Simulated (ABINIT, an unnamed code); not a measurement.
**GaP (F-43m): elastic constants by linear response**

Aim: elastic and dielectric response of GaP (F-43m).

Calculated with ABINIT 10.8.3; DFT LDA, scalar-relativistic, plane waves, PseudoDojo norm-conserving pseudopotentials.

**Measured values to reproduce.**

“Temperature dependence of the optical phonon reflection band in GaP” (2021, arxiv:2105.06662) quotes from earlier work for GaP, zinc blende (literature value (Refs. 34, 36)): static dielectric constant (static dielectric constant (paper prints symbol eps_inf but compares …) 11.147 [Literature value printed with the symbol eps_inf, but compared with the static constant …]; Raman mode (TO at Gamma) 367.3 cm⁻¹ at 300 K; infrared mode (TO at Gamma) 366.3 ± 0.3 cm⁻¹ at 300 K.

## 1. The structure

Symmetry: F-43m, No. 216, cubic system. The conventional cell has a = 5.450 Å, b = 5.450 Å, c = 5.450 Å, α = 90.00°, β = 90.00°, γ = 90.00°. Ga has 4 P at 2.36 Å nearest. Nearest to P lie 4 Ga at 2.36 Å. Farther neighbours are not listed.

## 2. A first look

A first run with smearing and empty bands tells whether the crystal has a gap, which decides between fixed occupations and smearing later on.

Contents of probe.abi:

```
# ground state
tolvrs 1.0d-08
prtden 1
prtwf 1

# basis, mesh and filling
ecut 44.0
ecutsm 3.0
ngkpt 6 6 6
nshiftk 1
shiftk 0.0 0.0 0.0
istwfk *1
occopt 7
tsmear 0.005
nband 15
nstep 100
diemac 9.0
prtebands 0
prtgsr 0
useylm 1

# cell and atoms
acell 7.283166076 7.283166076 7.283166076
rprim 
    -0.7071067812 0.0 0.7071067812
    0.0 0.7071067812 0.7071067812
    -0.7071067812 0.7071067812 0.0
ntypat 2
znucl 31 15
natom 2
typat 1 2
xred 
    0.0 0.0 0.0
    0.25 0.25 0.25
pp_dirpath "./pseudo"
pseudos "Ga.upf, P.upf"
```

Run with:

```sh
OMP_NUM_THREADS=1 mpirun -n 4 abinit probe.abi > probe.log
```

Numbers of over 12 decimals in the logs are rounded to 6 here.

probe.abo, the main output file:

```text
[banners, grids, parts of the stress and lines that vanish by symmetry left out]
- input  file    -> probe.abi
- output file    -> probe.abo
- root for input  files -> probei
[...]
Symmetries : space group F-4 3 m (#216); Bravais cF (face-center cubic)
[...]
mpw =        3839          nfft =       91125          nkpt =          16
[...]
== DATASET  1 ==================================================================
[...]
cutoff_energies: {ecut:  44.0, pawecutdg:  -1.0, }
[...]
ETOT  1  -82.267259066676    -8.227E+01 5.589E-01 5.193E+02
 ETOT  2  -83.271445776363    -1.004E+00 3.231E-02 6.611E+02
 ETOT  3  -83.340850333052    -6.940E-02 5.272E-03 6.526E+01
 ETOT  4  -83.347961385858    -7.111E-03 2.793E-03 2.454E+00
 ETOT  5  -83.348244573658    -2.832E-04 8.867E-04 2.626E-01
[...]
ETOT  9  -83.348277550803    -6.087E-11 2.319E-04 3.727E-08
 ETOT 10  -83.348277550813    -1.027E-11 2.459E-04 5.413E-11
 At SCF step   10       vres2   =  5.41E-11 < tolvrs=  1.00E-08 =>converged.
[...]
sigma(1 1)=  9.80422176E-05  sigma(3 2)=  0.00000000E+00
  sigma(2 2)=  9.80422176E-05  sigma(3 1)=  0.00000000E+00
  sigma(3 3)=  9.80422176E-05  sigma(2 1)=  0.00000000E+00
[...]
convergence: {deltae: -1.027E-11, res2:  5.413E-11, residm:  2.459E-04, diffor: null, }
etotal    :  -8.33482776E+01
[...]
sigma(1 1)=  9.80422176E-05  sigma(3 2)=  0.00000000E+00
  sigma(2 2)=  9.80422176E-05  sigma(3 1)=  0.00000000E+00
  sigma(3 3)=  9.80422176E-05  sigma(2 1)=  0.00000000E+00
[...]
- sigma(1 1)=  2.88450163E+00  sigma(3 2)=  0.00000000E+00
- sigma(2 2)=  2.88450163E+00  sigma(3 1)=  0.00000000E+00
- sigma(3 3)=  2.88450163E+00  sigma(2 1)=  0.00000000E+00
[...]
fcart      1.0211839003E-31 -1.0211839003E-31  3.0635517008E-31
           strten      9.8042217625E-05  9.8042217625E-05  9.8042217625E-05
================================================================================

[key lines of the parts left out:]
pressure_GPa:  -2.8845E+00
```

It took 11 s on 4 MPI ranks of Arm Neoverse V1, shared host; 45 s of CPU time.

Read from the output:

```
volume per atom   : 20.24 Å³
pressure          : -2.885 GPa
gap on the k-mesh : 1.498 eV
```

A gap of 1.5 eV opens on this mesh, so the crystal is taken as an insulator.

## 3. Relaxation

The harmonic expansion needs vanishing forces, and a free crystal bears no stress, so cell and atoms are brought to rest. Stress is more sensitive to the basis than forces are: the last 3 Ha under the cutoff are smoothed with ecutsm.

Contents of relax.abi:

```
# relaxation
ionmov 2
optcell 2
dilatmx 1.08
ntime 40
tolmxf 1.0d-05
tolvrs 1.0d-14
prtwf 0
prtden 0
chksymtnons 0

# basis, mesh and filling
ecut 44.0
ecutsm 3.0
ngkpt 8 8 8
nshiftk 1
shiftk 0.0 0.0 0.0
istwfk *1
occopt 1
nband 9
nstep 100
diemac 9.0
prtebands 0
prtgsr 0
useylm 1

# cell and atoms
acell 7.283166076 7.283166076 7.283166076
rprim 
    -0.7071067812 0.0 0.7071067812
    0.0 0.7071067812 0.7071067812
    -0.7071067812 0.7071067812 0.0
ntypat 2
znucl 31 15
natom 2
typat 1 2
xred 
    0.0 0.0 0.0
    0.25 0.25 0.25
pp_dirpath "./pseudo"
pseudos "Ga.upf, P.upf"
```

Run with:

```sh
OMP_NUM_THREADS=1 mpirun -n 4 abinit relax.abi > relax.log
```

relax.abo, the main output file:

```text
[banners, grids, parts of the stress and lines that vanish by symmetry left out]
- input  file    -> relax.abi
- output file    -> relax.abo
- root for input  files -> relaxi
[...]
Symmetries : space group F-4 3 m (#216); Bravais cF (face-center cubic)
[...]
mpw =        4822          nfft =      110592          nkpt =          29
[...]
== DATASET  1 ==================================================================
[...]
cutoff_energies: {ecut:  44.0, pawecutdg:  -1.0, }
[...]
ETOT  1  -76.308854235543    -7.631E+01 6.410E-01 2.069E+04
 ETOT  2  -79.897173594759    -3.588E+00 1.387E-01 3.842E+04
 ETOT  3  -82.811001265192    -2.914E+00 2.989E-02 6.026E+03
 ETOT  4  -83.053913506149    -2.429E-01 1.747E-03 3.331E+03
 ETOT  5  -83.218887965917    -1.650E-01 1.744E-03 1.450E+03
[...]
At SCF step   17       vres2   =  4.80E-15 < tolvrs=  1.00E-14 =>converged.
[...]
sigma(1 1)=  9.86199726E-05  sigma(3 2)=  0.00000000E+00
  sigma(2 2)=  9.86199726E-05  sigma(3 1)=  0.00000000E+00
  sigma(3 3)=  9.86199726E-05  sigma(2 1)=  0.00000000E+00
[...]
convergence: {deltae:  3.297E-12, res2:  4.802E-15, residm:  8.379E-14, diffor: null, }
etotal    :  -8.33488436E+01
[...]
ETOT  1  -83.347274399887    -8.335E+01 3.192E-03 2.549E+01
[...]
At SCF step   11       vres2   =  2.43E-15 < tolvrs=  1.00E-14 =>converged.
[...]
sigma(1 1)=  7.49252903E-05  sigma(3 2)=  0.00000000E+00
  sigma(2 2)=  7.49252903E-05  sigma(3 1)=  0.00000000E+00
  sigma(3 3)=  7.49252903E-05  sigma(2 1)=  0.00000000E+00
[...]
convergence: {deltae: -1.748E-12, res2:  2.434E-15, residm:  1.729E-17, diffor: null, }
etotal    :  -8.33490537E+01
[...]
ETOT  1  -83.333229438627    -8.333E+01 3.791E-02 2.346E+02
[...]
At SCF step   12       vres2   =  1.66E-17 < tolvrs=  1.00E-14 =>converged.
[...]
sigma(1 1)= -4.08445958E-06  sigma(3 2)=  0.00000000E+00
  sigma(2 2)= -4.08445958E-06  sigma(3 1)=  0.00000000E+00
  sigma(3 3)= -4.08445958E-06  sigma(2 1)=  0.00000000E+00
[...]
convergence: {deltae:  2.231E-12, res2:  1.664E-17, residm:  2.381E-18, diffor: null, }
etotal    :  -8.33493188E+01
[...]
ETOT  1  -83.349277194974    -8.335E+01 5.718E-09 6.147E-01
[...]
At SCF step   10       vres2   =  2.14E-15 < tolvrs=  1.00E-14 =>converged.
[...]
sigma(1 1)=  1.50556623E-07  sigma(3 2)=  0.00000000E+00
  sigma(2 2)=  1.50556623E-07  sigma(3 1)=  0.00000000E+00
  sigma(3 3)=  1.50556623E-07  sigma(2 1)=  0.00000000E+00
[...]
convergence: {deltae: -2.387E-12, res2:  2.138E-15, residm:  1.426E-18, diffor: null, }
etotal    :  -8.33493195E+01
[...]
ETOT  1  -83.349319472122    -8.335E+01 8.053E-10 7.775E-04
[...]
ETOT  7  -83.349319525652     4.206E-12 5.192E-17 1.979E-13
 ETOT  8  -83.349319525653    -8.527E-14 1.446E-18 7.339E-15
 At SCF step    8       vres2   =  7.34E-15 < tolvrs=  1.00E-14 =>converged.
[...]
sigma(1 1)=  2.83093120E-10  sigma(3 2)=  0.00000000E+00
  sigma(2 2)=  2.83093122E-10  sigma(3 1)=  0.00000000E+00
  sigma(3 3)=  2.83093118E-10  sigma(2 1)=  0.00000000E+00
[...]
convergence: {deltae: -8.527E-14, res2:  7.339E-15, residm:  1.446E-18, diffor: null, }
etotal    :  -8.33493195E+01
[...]
At Broyd/MD step   5, gradients are converged :
[...]
sigma(1 1)=  2.83093120E-10  sigma(3 2)=  0.00000000E+00
  sigma(2 2)=  2.83093122E-10  sigma(3 1)=  0.00000000E+00
  sigma(3 3)=  2.83093118E-10  sigma(2 1)=  0.00000000E+00
[...]
- sigma(1 1)=  8.32888715E-06  sigma(3 2)=  0.00000000E+00
- sigma(2 2)=  8.32888720E-06  sigma(3 1)=  0.00000000E+00
- sigma(3 3)=  8.32888710E-06  sigma(2 1)=  0.00000000E+00
[...]
fcart     -0.0000000000E+00 -0.0000000000E+00 -0.0000000000E+00
           strten      2.8309312013E-10  2.8309312186E-10  2.8309311839E-10
================================================================================

[key lines of the parts left out:]
pressure_GPa:  -8.3289E-06
Total energy (etotal) [Ha]= -8.33493195256525E+01
```

Wall time 60 s (4 MPI ranks).

The steps of the relaxation:

```csv
step,energy less that of the first step (eV),largest force (eV/Å),volume (Å³)
1,0.0000,0.0000,40.48
2,-0.0057,0.0000,40.12
3,-0.0129,0.0000,39.04
4,-0.0129,0.0000,39.10
5,-0.0129,0.0000,39.10
```

```csv
"conventional cell, symmetrised",before,after,change
a (Å),5.450,5.388,-1.2 %
b (Å),5.450,5.388,-1.2 %
c (Å),5.450,5.388,-1.2 %
volume (Å³/atom),20.24,19.55,-3.4 %
```

The relaxed structure:

```xyz
2
Lattice="-2.6938 0.0000 2.6938 0.0000 2.6938 2.6938 -2.6938 2.6938 0.0000" Properties=species:S:1:pos:R:3 pbc="T T T"
Ga    0.0000    0.0000    0.0000
P    -1.3469    1.3469    1.3469
```

Numbers from this step:

- volume per atom: 19.55 Å³
- pressure: -8.33e-6 GPa

The volume changes by -3.4 % in this run and stands -3.4 % from the first cell.

## 4. Self-consistent run for the response

The response is built on these wavefunctions, so the potential is converged far more tightly than an energy would need. The mesh is shifted off Γ, since shifted meshes converge sums over the zone faster. ecutsm smooths the kinetic energy at the cutoff, which the strain response needs since the basis changes with the cell.

Contents of gs.abi:

```
# ground state
tolvrs 1.0d-16
prtden 1
prtwf 1

# basis, mesh and filling
ecut 44.0
ecutsm 3.0
ngkpt 6 6 6
nshiftk 4
shiftk 
    0.5 0.5 0.5
    0.5 0.0 0.0
    0.0 0.5 0.0
    0.0 0.0 0.5
istwfk *1
occopt 1
nband 9
nstep 100
diemac 9.0
prtebands 0
prtgsr 0
useylm 1

# cell and atoms
acell 7.199113972 7.199113972 7.199113972
rprim 
    -0.7071067812 0.0 0.7071067812
    0.0 0.7071067812 0.7071067812
    -0.7071067812 0.7071067812 0.0
ntypat 2
znucl 31 15
natom 2
typat 1 2
xred 
    0.0 0.0 0.0
    0.25 0.25 0.25
pp_dirpath "./pseudo"
pseudos "Ga.upf, P.upf"
```

Run with:

```sh
OMP_NUM_THREADS=1 mpirun -n 4 abinit gs.abi > gs.log
```

gs.abo, the main output file:

```text
[banners, grids, parts of the stress and lines that vanish by symmetry left out]
- input  file    -> gs.abi
- output file    -> gs.abo
- root for input  files -> gsi
[...]
Symmetries : space group F-4 3 m (#216); Bravais cF (face-center cubic)
[...]
mpw =        3695          nfft =       91125          nkpt =          28
[...]
== DATASET  1 ==================================================================
[...]
cutoff_energies: {ecut:  44.0, pawecutdg:  -1.0, }
[...]
ETOT  1  -76.780730818557    -7.678E+01 5.756E-01 1.596E+04
 ETOT  2  -80.224531713917    -3.444E+00 2.392E-01 2.933E+04
 ETOT  3  -82.861058900448    -2.637E+00 2.697E-02 4.622E+03
 ETOT  4  -83.068278694244    -2.072E-01 8.852E-04 2.678E+03
 ETOT  5  -83.227899415150    -1.596E-01 6.175E-04 1.143E+03
[...]
ETOT 16  -83.349421906948    -5.429E-12 3.862E-16 2.127E-14
 ETOT 17  -83.349421906939     8.754E-12 1.010E-16 6.590E-17
 At SCF step   17       vres2   =  6.59E-17 < tolvrs=  1.00E-16 =>converged.
[...]
sigma(1 1)= -1.47910002E-07  sigma(3 2)=  0.00000000E+00
  sigma(2 2)= -1.47910002E-07  sigma(3 1)=  0.00000000E+00
  sigma(3 3)= -1.47910002E-07  sigma(2 1)=  0.00000000E+00
[...]
convergence: {deltae:  8.754E-12, res2:  6.590E-17, residm:  1.010E-16, diffor: null, }
etotal    :  -8.33494219E+01
[...]
sigma(1 1)= -1.47910002E-07  sigma(3 2)=  0.00000000E+00
  sigma(2 2)= -1.47910002E-07  sigma(3 1)=  0.00000000E+00
  sigma(3 3)= -1.47910002E-07  sigma(2 1)=  0.00000000E+00
[...]
- sigma(1 1)= -4.35166251E-03  sigma(3 2)=  0.00000000E+00
- sigma(2 2)= -4.35166251E-03  sigma(3 1)=  0.00000000E+00
- sigma(3 3)= -4.35166251E-03  sigma(2 1)=  0.00000000E+00
[...]
fcart     -0.0000000000E+00 -0.0000000000E+00 -0.0000000000E+00
           strten     -1.4791000232E-07 -1.4791000232E-07 -1.4791000232E-07
================================================================================

[key lines of the parts left out:]
pressure_GPa:   4.3517E-03
```

Wall time 17 s (4 MPI ranks).

Numbers from this step:

```yaml
pressure: 0.004352 GPa
```

The cell stands at 0.0044 GPa, close enough for phonons.

## 5. Empty bands

Empty bands on the ground state's density check that the gap assumed so far is there in this cell.

Contents of gap.abi:

```
# empty bands on the ground state's density
iscf -2
getden_filepath "gso_DEN"
tolwfr 1.0d-12
nbdbuf 2
prtwf 0

# basis, mesh and filling
ecut 44.0
ecutsm 3.0
ngkpt 12 12 12
nshiftk 1
shiftk 0.0 0.0 0.0
istwfk *1
occopt 1
nband 13
nstep 100
diemac 9.0
prtebands 0
prtgsr 0
useylm 1

# cell and atoms
acell 7.199113972 7.199113972 7.199113972
rprim 
    -0.7071067812 0.0 0.7071067812
    0.0 0.7071067812 0.7071067812
    -0.7071067812 0.7071067812 0.0
ntypat 2
znucl 31 15
natom 2
typat 1 2
xred 
    0.0 0.0 0.0
    0.25 0.25 0.25
pp_dirpath "./pseudo"
pseudos "Ga.upf, P.upf"
```

Run with:

```sh
OMP_NUM_THREADS=1 mpirun -n 4 abinit gap.abi > gap.log
```

gap.abo, the main output file:

```text
[banners, grids, parts of the stress and lines that vanish by symmetry left out]
- input  file    -> gap.abi
- output file    -> gap.abo
- root for input  files -> gapi
[...]
Symmetries : space group F-4 3 m (#216); Bravais cF (face-center cubic)
[...]
mpw =        3708          nfft =       91125          nkpt =          72
[...]
== DATASET  1 ==================================================================
[...]
cutoff_energies: {ecut:  44.0, pawecutdg:  -1.0, }
[...]
-outvars: echo values of variables after computation
            acell      7.1991139720E+00  7.1991139720E+00  7.1991139720E+00 Bohr
================================================================================
```

Run time: 23 s. Hardware: 4 MPI ranks; 93 s of CPU time.

Numbers from this step:

| Quantity | Value |
| --- | --- |
| gap on the k-mesh | 1.393 eV |

In this cell the gap on the mesh is 1.4 eV, indirect (smallest direct 1.9 eV), so fixed occupations hold.

(Part 1 of 4 ends here.)

[Host names and launcher messages were left out of these logs when they were recorded.]

[Logs are printed without paths, hosts, clocks, repeated set-up lines and the standing remarks that a program may print on its own settings, such as how far it seeks lower states.]

[Hosts, paths, dates, database ids (printed as entryN), source tags and the programs' standing remarks are cut or masked in the printed files.]
